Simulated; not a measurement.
# Quasi-harmonic thermodynamics of Ge (Germanium, Fd-3m), part 2 of 4

Aim: the lattice, expansion, heat capacity and bulk modulus of Germanium as it warms.

Measurements to reproduce:
- volume expansion coefficient 16.2 1e-6/K, heat capacity C_P per formula unit 23.3 J/mol/K and bulk modulus 78 GPa near room temperature (given in “High-Throughput Prediction of Finite-Temperature Properties using the Quasi-Harmonic Approximation”, 2016, arXiv:1603.06924)

DFT PBEsol, scalar-relativistic, plane waves, PAW (the session's first sound run).

So far. Step 2 (A first coarse run): The start is under 0.72 GPa at this level and looks like a metal on this mesh. Step 4 (Relaxing to small residual forces and stress): The residual pressure is 0.0019 GPa, small enough for phonons.

## 5. The quasi-harmonic study, functional PBEsol

The study relaxes the crystal at several strains, solves the phonons on some of them and minimises the free energy at each temperature (static energy, vibrations, the electrons in a metal, and PV under a set pressure); the q-mesh sets how far the force constants reach.

Input file input.yaml:

```yaml
crystal:
  lattice:
    - [0.0, 2.8378823604, 2.8378823604]
    - [2.8378823604, 0.0, 2.8378823604]
    - [2.8378823604, 2.8378823604, 0.0]
  atoms:
    - { symbol: Ge, position: [0.0, 0.0, 0.0] }
    - { symbol: Ge, position: [0.25, 0.25, 0.25] }
kpoints:
  mp_grid: { grid: [16, 16, 16] }
hamiltonian:
  xc: pbesol
scf:
  occupations: { method: methfessel_paxton, width: 0.2 }
  lower_state_search: "off"
output:
  eigenvalues: true
phonons:
  method: dfpt
  qmesh: [4, 4, 4]
  temperatures: { t_max: 1200.0, t_step: 50 }
  thermal_expansion: {}
```

Command:

```
dft run input.yaml --threads 8 --pin off --max-ram 16384MiB --backend cpu --events-out ev --progress --plain --runs-dir out
```

Numbers of over 12 decimals in the logs are rounded to 6 here.

The program printed:

```text
[...]
Crystal: 2 atoms, lattice volume = 45.710 Å³
Basis set: ecut = 487.2 eV, 1139 PW (Γ), exchange–correlation on 60×60×60 points (8 copies of the dense FFT grid, shifted against one another)
Bands: 18, of which v1, the nominal top of the filled ones, is band 14 counted from 1 (13 counted from 0)
Symmetry: 48 space group operations
[...]
k-points: 145 of 4096
[...]
SCF iter   1: F=—  HF=-8506.997147 eV  |F-HF|=—  |Δ(HF+E_count)|=         —  Δρ=2.66e-3  dr2=3.93e-3  ethr=1.77e-3  ⟨swp⟩=5.0  Hψ=11439  notcnv=0
[...]
SCF iter   9: F=-8506.995783 eV  HF=-8506.995783 eV  |F-HF|=2.55e-11  |Δ(HF+E_count)|=   3.91e-9  S|Δr|=    0.00e0  Δρ=2.61e-7  dr2=1.27e-11  ethr=1.00e-12  ⟨swp⟩=4.0  Hψ=13941  notcnv=0
SCF 1 converged in 9 iterations: F = -8506.995783 eV  dr2 = 1.27e-11
[...]
relax step   1: F+E_penalty+E_count = -8506.99578332 eV  Δ(F+E_penalty+E_count) = +0.000e0 eV  max|allowed force component| = 9.252e-18 eV/Å  Δτ_max = 0.0000 Å  (9 SCF iters, accepted)
SCF converged after 9 iterations
[...]
Free energy (F): -8506.995783 eV
[...]
Internal energy: -8506.995918 eV  (E = F + TS)
E sigma→0 (E₀):  -8506.995817 eV
Entropy (-TS):   0.000134 eV (0.067 meV/atom)
Fermi energy:    8.333654 eV
[...]
--- Stress (GPa, compression-positive) ---
        0.003155      -0.000000      -0.000000
       -0.000000       0.003155      -0.000000
       -0.000000       0.000000       0.003155
  P = ⅓ Tr σ = 0.0032 GPa (0.032 kbar)
--- Band table (eV; the first three rows and the last of 145) ---
  k-point 0: bands = [... 10 lower, -4.4076, 8.2118, 8.3149, 8.3149, 8.3149, 10.8373, 10.8373, 10.8373]
  k-point 1: bands = [... 10 lower, -4.3601, 7.1366, 8.2172, 8.2172, 9.0663, 10.9673, 10.9673, 11.0325]
  k-point 2: bands = [... 10 lower, -4.2186, 5.9275, 7.9822, 7.9822, 9.2689, 11.2821, 11.2821, 11.7302]
  k-point 144: bands = [... 10 lower, -0.4530, -0.4530, 4.4235, 4.4235, 12.5581, 12.5581, 12.9413, 12.9413]
── thermal expansion: 3 new cells, 3 in all ──
thermal expansion: relaxation of cell 2
thermal expansion: relaxation of cell 3
── thermal expansion: 2 new cells, 5 in all ──
thermal expansion: relaxation of cell 4
thermal expansion: electrons of cell 4
thermal expansion: phonons of cell 4
thermal expansion: relaxation of cell 5
thermal expansion: electrons of cell 1
thermal expansion: electrons of cell 2
thermal expansion: electrons of cell 3
thermal expansion: electrons of cell 5
thermal expansion: phonons of cell 5
── thermal expansion: 5 new cells, 10 in all ──
thermal expansion: relaxation of cell 6
thermal expansion: relaxation of cell 7
thermal expansion: relaxation of cell 8
thermal expansion: relaxation of cell 9
thermal expansion: relaxation of cell 10
thermal expansion: electrons of cell 6
thermal expansion: electrons of cell 7
thermal expansion: electrons of cell 8
thermal expansion: electrons of cell 9
thermal expansion: electrons of cell 10
thermal expansion: phonons of cell 6
thermal expansion: phonons of cell 7
--- Relaxed structure (1 steps of the walk, 1 accepted, 0 SCFs on fresh bases) ---
  F+E_penalty+E_count = -8506.99578332 eV   max|allowed force component| = 9.252e-18 eV/Å
  atoms:
    - { symbol: Ge, position: [0.0, 0.0, 0.0] }
    - { symbol: Ge, position: [0.25, 0.25, 0.25] }
--- Thermal expansion: 10 cells in 3 rounds, 0 GPa ---
  no lower state was looked for at cell 4: scf.lower_state_search: off
  without vibrations: a 4.01350, b 4.01350, c 4.01350 Å, V 45.7146 Å³, B 67.32 GPa
  at 0 K: a 4.01879, b 4.01879, c 4.01879 Å, V 45.8955 Å³, B 66.34 GPa
  zero-point expansion: a +0.132, b +0.132, c +0.132, V +0.396 %
      T/K        a/Å        b/Å        c/Å       V/Å³ | expansion of a, b, c, V (1e-6/K)   | that of V in the mean from 25 °C | C_P, C_V (J/mol K of the cell) | B_T, B_S (GPa)
     0.00    4.01879    4.01879    4.01879    45.8955 |    0.00    0.00    0.00    0.00 |   11.39 |     0.000     0.000 |    66.34    66.34
   150.00    4.01981    4.01981    4.01981    45.9304 |    4.64    4.64    4.64   13.93 |   17.79 |    37.952    37.899 |    65.62    65.71
   298.15    4.02334    4.02334    4.02334    46.0518 |    6.75    6.75    6.75   20.24 |       - |    46.492    46.275 |    64.22    64.52
   400.00    4.02623    4.02623    4.02623    46.1510 |    7.29    7.29    7.29   21.88 |   21.15 |    48.191    47.855 |    63.21    63.65
   550.00    4.03080    4.03080    4.03080    46.3084 |    7.81    7.81    7.81   23.43 |   22.13 |    49.374    48.855 |    61.70    62.35
   700.00    4.03566    4.03566    4.03566    46.4758 |    8.22    8.22    8.22   24.65 |   22.91 |    50.043    49.327 |    60.17    61.05
   850.00    4.04075    4.04075    4.04075    46.6519 |    8.59    8.59    8.59   25.76 |   23.61 |    50.541    49.611 |    58.65    59.75
  1000.00    4.04607    4.04607    4.04607    46.8364 |    8.95    8.95    8.95   26.86 |   24.28 |    50.986    49.823 |    57.11    58.44
  1150.00    4.05162    4.05162    4.05162    47.0294 |    9.33    9.33    9.33   27.98 |   24.92 |    51.427    50.010 |    55.57    57.14
  1200.00    4.05352    4.05352    4.05352    47.0957 |    9.46    9.46    9.46   28.37 |   25.14 |    51.579    50.071 |    55.05    56.71
  the static fit leaves 0.001 meV an atom of the energies and, of the stresses, 0.001 GPa of each cell's largest along a strain (root mean squares over the cells), whose Pulay part it has at -0.023 GPa
  vibrations' free energy: its fit passes through its cells
  the electrons' free energy at temperature is in it; its fit leaves 0.0008 meV an atom at the most
  free energies summed between the sampled wave vectors
  estimated error of the fitted expansion in any direction: up to 0.039e-6/K, at 1200 K, with few degrees of freedom (an estimate, not a bound: it was exceeded on models of known expansion)
  by sums over the sampled wave vectors an expansion of the volume parts by up to 1.02e-6/K
  by a static energy of one degree less an expansion of the volume parts by up to 0.02e-6/K
  no band gap in 3 cells: 6, 7, 10, and one in the others
```

Elapsed: 25 min, on 8 threads of Arm Neoverse V1, shared host; peak memory 8.6 GiB; 3.2 h of CPU time.

This step gave:

```
pressure                                         : 0.003155 GPa
volume expansion coefficient at 298 K            : 20.24 1e-6/K
C_P at 298 K                                     : 23.25 J/mol-atom/K
entropy at 298 K                                 : 32.56 J/mol-atom/K
isothermal bulk modulus at 298 K                 : 64.22 GPa
Grüneisen parameter at 298 K                     : 0.7790
volume at 298 K                                  : 23.03 Å³/atom
principal linear expansion coefficients at 298 K : 6.747, 6.747, 6.747 1e-6/K
```

Strained cells of the study; zero-point energy where phonons were solved; the pressures are stresses at a fixed cutoff and can carry an offset from the finite basis. Expansion cells, by row:

```
cell  |a| (Å)  |b| (Å)  |c| (Å)  V (Å³/atom)  E - E_lowest (meV/atom)  pressure, compression positive (GPa)  gap (eV)  zero-point energy (meV/atom)
   1    4.013    4.013    4.013        22.86                        0                                -0.019  5.33e-15                             -
   2    4.045    4.045    4.045        23.41                    2.669                                -1.537  3.55e-15                             -
   3    3.982    3.982    3.982        22.32                    2.807                                 1.678     0.114                             -
   4    4.014    4.014    4.014        22.86                        0                                -0.039  3.55e-15                         34.17
   5    4.034    4.034    4.034        23.21                    1.094                                -1.009  5.33e-15                          33.6
   6    4.049    4.049    4.049        23.46                    3.202                                -1.675         -                         33.19
   7    4.066    4.066    4.066        23.77                    7.076                                -2.417         -                          32.7
   8    3.974    3.974    3.974        22.19                     4.33                                 2.114    0.1665                             -
   9    3.994    3.994    3.994        22.52                     1.05                                 0.999   0.02959                             -
  10    4.093    4.093    4.093        24.23                    15.57                                -3.442         -                             -
```

Quasi-harmonic; a, b, c are the run's own cell vectors. Expansion, by row:

```
T (K)  a (Å)  b (Å)  c (Å)  alpha (deg)  beta (deg)  gamma (deg)  cell volume (Å³/cell)  alpha_a (1e-6/K)  alpha_b (1e-6/K)  alpha_c (1e-6/K)  alpha_V (1e-6/K)  C_P (J/mol-atom/K)  C_V (J/mol-atom/K)  S (J/mol-atom/K)  B_T (GPa)  B_S (GPa)  Grueneisen  extrapolation  fit error (1e-6/K)
    0  4.019  4.019  4.019           60          60           60                   45.9                 0                 0                 0                 0                   0                   0                 0      66.34      66.34           -              0                   0
   50  4.019  4.019  4.019           60          60           60                   45.9              0.13              0.13              0.13              0.38               6.862               6.862             3.745      66.28      66.28       0.051              0                   0
  100  4.019  4.019  4.019           60          60           60                   45.9              2.71              2.71              2.71              8.13               14.53               14.52                11      66.02      66.05       0.511              0                   0
  150   4.02   4.02   4.02           60          60           60                  45.93              4.64              4.64              4.64             13.93               18.98               18.95             17.83      65.62      65.71       0.667              0                   0
  200  4.021  4.021  4.021           60          60           60                  45.97              5.71              5.71              5.71             17.14               21.26               21.21             23.64      65.17      65.33       0.729              0                   0
  250  4.022  4.022  4.022           60          60           60                  46.01              6.34              6.34              6.34             19.03               22.52               22.43             28.53      64.69      64.93        0.76              0                0.01
298.1  4.023  4.023  4.023           60          60           60                  46.05              6.75              6.75              6.75             20.24               23.25               23.14             32.56      64.22      64.52       0.779              0                0.01
  300  4.023  4.023  4.023           60          60           60                  46.05              6.76              6.76              6.76             20.28               23.27               23.16             32.71       64.2      64.51        0.78              0                0.01
  350  4.025  4.025  4.025           60          60           60                   46.1              7.06              7.06              7.06             21.18               23.76               23.62             36.34      63.71      64.08       0.793              0                0.01
  400  4.026  4.026  4.026           60          60           60                  46.15              7.29              7.29              7.29             21.88                24.1               23.93             39.53      63.21      63.65       0.803              0                0.01
  450  4.028  4.028  4.028           60          60           60                   46.2              7.49              7.49              7.49             22.47               24.34               24.14             42.38       62.7      63.22       0.812              0                0.01
  500  4.029  4.029  4.029           60          60           60                  46.25              7.66              7.66              7.66             22.97               24.53               24.31             44.96       62.2      62.79       0.819              0                0.01
  550  4.031  4.031  4.031           60          60           60                  46.31              7.81              7.81              7.81             23.43               24.69               24.43              47.3       61.7      62.35       0.825              0                0.01
  600  4.032  4.032  4.032           60          60           60                  46.36              7.95              7.95              7.95             23.86               24.81               24.52             49.46      61.19      61.92       0.831              0                0.01
  650  4.034  4.034  4.034           60          60           60                  46.42              8.09              8.09              8.09             24.26               24.92                24.6             51.45      60.68      61.48       0.836              0                0.01
  700  4.036  4.036  4.036           60          60           60                  46.48              8.22              8.22              8.22             24.65               25.02               24.66              53.3      60.17      61.05       0.842              0                0.01
  750  4.037  4.037  4.037           60          60           60                  46.53              8.34              8.34              8.34             25.03               25.11               24.72             55.03      59.67      60.61       0.846              0                0.01
  800  4.039  4.039  4.039           60          60           60                  46.59              8.47              8.47              8.47              25.4               25.19               24.76             56.65      59.16      60.18       0.851              0                0.01
  850  4.041  4.041  4.041           60          60           60                  46.65              8.59              8.59              8.59             25.76               25.27               24.81             58.18      58.65      59.75       0.856              0                0.01
  900  4.042  4.042  4.042           60          60           60                  46.71              8.71              8.71              8.71             26.13               25.35               24.84             59.63      58.14      59.31        0.86              0                0.01
  950  4.044  4.044  4.044           60          60           60                  46.77              8.83              8.83              8.83              26.5               25.42               24.88                61      57.62      58.88       0.864              0                0.01
 1000  4.046  4.046  4.046           60          60           60                  46.84              8.95              8.95              8.95             26.86               25.49               24.91             62.31      57.11      58.44       0.869              0                0.01
 1050  4.048  4.048  4.048           60          60           60                   46.9              9.08              9.08              9.08             27.23               25.57               24.94             63.55       56.6      58.01       0.873              0                0.02
 1100   4.05   4.05   4.05           60          60           60                  46.96               9.2               9.2               9.2             27.61               25.64               24.97             64.74      56.08      57.58       0.877              0                0.02
 1150  4.052  4.052  4.052           60          60           60                  47.03              9.33              9.33              9.33             27.98               25.71                  25             65.89      55.57      57.14       0.881              0                0.03
 1200  4.054  4.054  4.054           60          60           60                   47.1              9.46              9.46              9.46             28.37               25.79               25.04             66.98      55.05      56.71       0.885              0                0.04
```

Expansion coefficient against temperature; values in 1e-6/K:

```
temperature (K)  volume  principal 1
              0       0            0
             50    0.38         0.13
            100    8.13         2.71
            150    13.9         4.64
            200    17.1         5.71
            250    19.0         6.34
            298    20.2         6.75
            300    20.3         6.76
            350    21.2         7.06
            400    21.9         7.29
            450    22.5         7.49
            500    23.0         7.66
            550    23.4         7.81
            600    23.9         7.95
            650    24.3         8.09
            700    24.6         8.22
            750    25.0         8.34
            800    25.4         8.47
            850    25.8         8.59
            900    26.1         8.71
            950    26.5         8.83
           1000    26.9         8.95
           1050    27.2         9.08
           1100    27.6          9.2
           1150    28.0         9.33
           1200    28.4         9.46
```

At 298 K the volume expansion is 20.2 × 10⁻⁶/K and B_T is 64.2 GPa. The program raised the cutoff to 487.2 eV by itself: with no cutoff typed, the study takes about 1.16 times the default for its relaxations and scales it with the volume for the phonons.

[end of part 2 of 4]

[Logs are printed without paths, hosts, clocks, repeated set-up lines and the standing remarks that a program may print on its own settings, such as how far it seeks lower states.]

[Hosts, paths, dates, database ids (printed as entryN), source tags and the programs' standing remarks are cut or masked in the printed files.]

[A step with changed settings may run another functional than the one named; its input shows which.]

[Pressures of single members of a volume series are the stress at the run's cutoff; with an incomplete basis they can lie off −dE/dV of the same runs, and they are not shown converged.]
